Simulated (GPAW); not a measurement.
# Dielectric function and optical constants of BaZrO3, part 2 of 2

Aim: the dielectric function of BaZrO3, and the optical constants that follow from it.

GPAW 26.7.0; DFT, revPBE, plane-wave PAW (GPAW data sets), scalar-relativistic, RPA, optical limit.

So far. Step 2 (Ground state): There is a gap, 3.32 eV on this mesh (points off the mesh can give less), so no carriers' term is needed.

## 4. Dielectric function, RPA

Transitions between filled and empty bands, summed over the zone, give the optical response, so mesh, band count and broadening shape it.

The induced potential is part of this response.

This step: DFT, revPBE, plane-wave PAW (GPAW data sets), scalar-relativistic, RPA, optical limit (GPAW 26.7.0).

df.py reads:

```python
from gpaw.response.df import DielectricFunction

df = DielectricFunction('full.gpw', frequencies={'type': 'nonlinear', 'domega0': 0.03, 'omega2': 8},
                        ecut=80,
                        eta=0.1,
                        nbands=46,
                        txt='df.txt')
for direction in ['x']:
    df.get_dielectric_function(xc='RPA', direction=direction, filename=f'df_{direction}.csv')
```

Launch:

```bash
> OMP_NUM_THREADS=1 python df.py
```

Numbers of over 12 decimals in the logs are rounded to 6 here.

The log of the run:

```text
Using integrator: PointIntegrator
NonLinearFrequencyDescriptor(from 0.000 to 72.933 eV, 510 points)
Nonperiodic BCs:  [False False False]
Using integrator: PointIntegrator
NonLinearFrequencyDescriptor(from 0.000 to 72.933 eV, 510 points)
Nonperiodic BCs:  [False False False]

Calculating chi0 body with:
    Ground state adapter containing:
    Number of spins: 1
    Number of kpoints: 216
    Number of irreducible kpoints: 20
    Number of completely occupied states: 20
    Number of partially occupied states: 20

    Linear response parametrization:
    q_c: [0.0, 0.0, 0.0]
    Number of frequency points: 510
    Planewave cutoff: 80.0
    Number of bands: 46
    Number of planewaves: 123
    Broadening (eta): 0.1

Integrating chi0 body.

Symmetries of q_c:
    Direct symmetries (Uq -> q): 48
    Indirect symmetries (TUq -> q): 0
In total 48 allowed symmetries.

20 groups of equivalent kpoints. 90.740741% reduction.

Integral kind: spectral function

Calculating chi0 optical extensions with:
    Ground state adapter containing:
    Number of spins: 1
    Number of kpoints: 216
    Number of irreducible kpoints: 20
    Number of completely occupied states: 20
    Number of partially occupied states: 20

    Linear response parametrization:
    Number of frequency points: 510
    Planewave cutoff: 80.0
    Number of bands: 46
    Number of planewaves: 123
    Broadening (eta): 0.1
Integrating chi0 head and wings.

Symmetries of q_c:
    Direct symmetries (Uq -> q): 48
    Indirect symmetries (TUq -> q): 0
In total 48 allowed symmetries.

20 groups of equivalent kpoints. 90.740741% reduction.

Integral kind: spectral function wings
```

Run time: 8 s. Hardware: 1 thread of Arm Neoverse V2, shared host; peak memory 0.63 GiB.

This step gave:

| Item | Value |
| --- | --- |
| electronic dielectric constant ε∞, mean over x, y and z (by symmetry where fewer were run) | 4.551 |
| centre of weight of the strongest loss peak in the window | 12.59 eV |

Some rows of df_x.csv (energy; Re and Im without local fields; Re and Im with them):

```text
0.000000, 4.803784, 0.000000, 4.550499, 0.000000
0.555532, 4.826130, 0.008131, 4.571354, 0.007586
1.143969, 4.901544, 0.017834, 4.641674, 0.016617
1.768324, 5.052150, 0.031280, 4.781814, 0.029062
2.431988, 5.328082, 0.054542, 5.037455, 0.050372
3.138794, 5.896729, 0.129386, 5.559026, 0.117672
3.893091, 6.726675, 0.867661, 6.319369, 0.771824
4.699832, 8.404614, 2.366397, 7.853185, 1.953759
5.564682, 6.161229, 3.189909, 5.947124, 2.972525
6.494155, 2.158405, 6.620019, 2.852996, 7.197424
7.495775, 5.235211, 4.925554, 4.736522, 4.675616
8.578281, 1.940612, 4.048630, 1.525172, 3.726789
9.751884, -0.667136, 4.910137, -0.491298, 4.909884
11.028587, -1.571233, 2.786566, -1.764715, 2.885160
12.422601, 0.115339, 0.845851, -0.227416, 0.865182
13.950874, 1.150524, 1.693893, 0.609223, 1.704656
15.633783, 2.032887, 1.882431, 1.204869, 1.054063
17.496047, 1.180839, 3.359144, 0.810215, 1.491357
19.567954, -1.822445, 2.198531, 0.890810, 1.364004
```

The Im ε, E ∥ x has structure finer than the step of the table below, so its rows give means over 0.5 eV, whole bins alone (the curve runs from 0 to 19.9 eV). Peaks (eV: height): 5.03: 4.96, 6.28: 7.77, 7.73: 6.90, 9.22: 6.15, 13.95: 1.70.

Sum at mesh points, not converged in k; values under the direct gap are tails of Lorentzian lines. The Im ε, E ∥ x by photon energy; means over each step:

```
photon energy (eV)  Im ε, E ∥ x
               0.5      0.00683
               1.0       0.0143
               1.5       0.0233
               2.0       0.0354
               2.5       0.0542
               3.0       0.0987
               3.5        0.385
               4.0        0.806
               4.5         1.41
               5.0         4.00
               5.5         3.21
               6.0         6.02
               6.5         6.87
               7.0         3.42
               7.5         5.01
               8.0         6.11
               8.5         3.92
               9.0         4.65
               9.5         5.39
              10.0         4.45
              10.5         3.92
              11.0         2.71
              11.5         1.54
              12.0         1.15
              12.5        0.765
              13.0        0.689
              13.5         1.24
              14.0         1.47
              14.5        0.992
              15.0         1.11
              15.5         1.07
              16.0         1.33
              16.5         1.19
              17.0         1.36
              17.5         1.48
              18.0         1.33
              18.5         1.33
              19.0         1.23
              19.5         1.40
```

The reflectivity at normal incidence, E ∥ x has structure finer than the step of the table below, so its rows give means over 0.5 eV, whole bins alone (the curve runs from 0 to 19.9 eV). Peaks (eV: height): 4.93: 26.7, 6.60: 32.6, 8.09: 31.9, 9.75: 33.1, 10.59: 39.5, 11.18: 43.7, 14.04: 13.6.

Sum at mesh points, not converged in k. Table of reflectivity at normal incidence, E ∥ x by photon energy; means over each step:

```
photon energy (eV)  reflectivity at normal incidence, E ∥ x (%)
               0.5                                         13.1
               1.0                                         13.3
               1.5                                         13.6
               2.0                                         14.1
               2.5                                         14.8
               3.0                                         16.0
               3.5                                         17.5
               4.0                                         19.0
               4.5                                         21.7
               5.0                                         24.8
               5.5                                         21.4
               6.0                                         28.9
               6.5                                         30.9
               7.0                                         18.5
               7.5                                         23.9
               8.0                                         30.1
               8.5                                         22.5
               9.0                                         23.0
               9.5                                         30.5
              10.0                                         30.5
              10.5                                         37.1
              11.0                                         39.0
              11.5                                         38.1
              12.0                                         30.1
              12.5                                         19.8
              13.0                                         4.83
              13.5                                         6.46
              14.0                                         11.4
              14.5                                         6.99
              15.0                                         5.72
              15.5                                         5.42
              16.0                                         7.31
              16.5                                         6.07
              17.0                                         6.96
              17.5                                         8.71
              18.0                                         8.04
              18.5                                         7.59
              19.0                                         6.43
              19.5                                         7.86
```

The Im ε, E ∥ x has structure finer than the step of the table below, so its rows give means over 0.5 eV, whole bins alone (the curve runs from 0 to 19.9 eV). Peaks (eV: height): without local fields 5.03: 5.56, 6.07: 8.10, 7.73: 7.12, 9.22: 6.54, 19.09: 4.00; with local fields 5.03: 4.96, 6.28: 7.77, 7.73: 6.90, 9.22: 6.15, 13.95: 1.70.

Sum at mesh points, not converged in k; values under the direct gap are tails of Lorentzian lines. Im ε, E ∥ x against photon energy; means over each step:

```
photon energy (eV)  without local fields  with local fields
               0.5               0.00732            0.00683
               1.0                0.0154             0.0143
               1.5                0.0251             0.0233
               2.0                0.0381             0.0354
               2.5                0.0588             0.0542
               3.0                 0.108             0.0987
               3.5                 0.428              0.385
               4.0                 0.910              0.806
               4.5                  1.67               1.41
               5.0                  4.54               4.00
               5.5                  3.48               3.21
               6.0                  6.64               6.02
               6.5                  6.16               6.87
               7.0                  3.13               3.42
               7.5                  5.23               5.01
               8.0                  6.25               6.11
               8.5                  4.14               3.92
               9.0                  5.10               4.65
               9.5                  5.70               5.39
              10.0                  4.51               4.45
              10.5                  3.81               3.92
              11.0                  2.64               2.71
              11.5                  1.52               1.54
              12.0                  1.14               1.15
              12.5                 0.754              0.765
              13.0                 0.737              0.689
              13.5                  1.29               1.24
              14.0                  1.48               1.47
              14.5                  1.18              0.992
              15.0                  1.44               1.11
              15.5                  1.64               1.07
              16.0                  2.10               1.33
              16.5                  2.20               1.19
              17.0                  2.80               1.36
              17.5                  3.23               1.48
              18.0                  3.29               1.33
              18.5                  3.53               1.33
              19.0                  3.56               1.23
              19.5                  2.53               1.40
```

The loss function −Im 1/ε at q → 0, E ∥ x has structure finer than the step of the table below, so its rows give means over 1 eV, whole bins alone (the curve runs from 0 to 19.9 eV). Peaks (eV: height): 12.6: 1.58, 14.3: 0.781, 18.7: 0.599.

Sum at mesh points, not converged in k; values under the direct gap are tails of Lorentzian lines. The loss function −Im 1/ε at q → 0, E ∥ x by energy loss; means over each step:

```
energy loss (eV)  loss function −Im 1/ε at q → 0, E ∥ x
               1                                 6.7e-4
               2                                0.00151
               3                                0.00418
               4                                 0.0182
               5                                 0.0590
               6                                 0.0759
               7                                  0.161
               8                                  0.164
               9                                  0.188
              10                                  0.212
              11                                  0.302
              12                                  0.769
              13                                  0.889
              14                                  0.604
              15                                  0.569
              16                                  0.480
              17                                  0.449
              18                                  0.524
              19                                  0.492
```

At chosen wavelengths:

```
wavelength (nm)     n      k  R (%)     1/α
           1550  2.14  0.003   13.2   47 µm
            633  2.20  0.008   14.1  6.5 µm
            532  2.23  0.010   14.6  4.1 µm
            450  2.29  0.015   15.3  2.4 µm
            405  2.34  0.022   16.1  1.5 µm
            365  2.43  0.061   17.4  478 nm
            193  2.37  1.533   30.9   10 nm
```

Below the direct gap, k and the depth come from the tails of the Lorentzian lines, not from transitions.

Rows near the edge hang on the gap, which this functional as a rule makes too small, and phonon-assisted absorption is left out.

## 5. What came out

- electronic dielectric constant ε∞, mean over x, y and z (by symmetry where fewer were run) (RPA): 4.55
- centre of weight of the strongest loss peak in the window, first axis: 12.6 eV

**Reading.** At this level (revPBE, RPA) BaZrO3 has ε∞ = 4.55 and n = 2.14 at 1550 nm. On the mesh the gap is 3.19 eV and the least direct gap 3.43 eV, so on this mesh the band edges lie at different points. Local fields change the static value along x from 4.80 to 4.55 (-5 %). Excitons and phonon-assisted transitions are missing; revPBE gaps are as a rule too small, which pulls the onset down and ε∞ up. Spin-orbit coupling is left out although heavy atoms are present. In this version of GPAW the matrix elements of the optical limit are incomplete, which can lower ε − 1 by up to a tenth where first-row anions or d states rule, and shift it by more in d metals. The sum runs over mesh points 0.25 Å⁻¹ apart with no interpolation, so peaks are partly noise of the mesh and static values carry its error.

[Machine, clock and banner lines and Python warnings are left out of the logs.]

[Logs are printed without paths, hosts, clocks, repeated set-up lines and the standing remarks that a program may print on its own settings, such as how far it seeks lower states.]

[Hosts, paths, dates, database ids (printed as entryN), source tags and the programs' standing remarks are cut or masked in the printed files.]
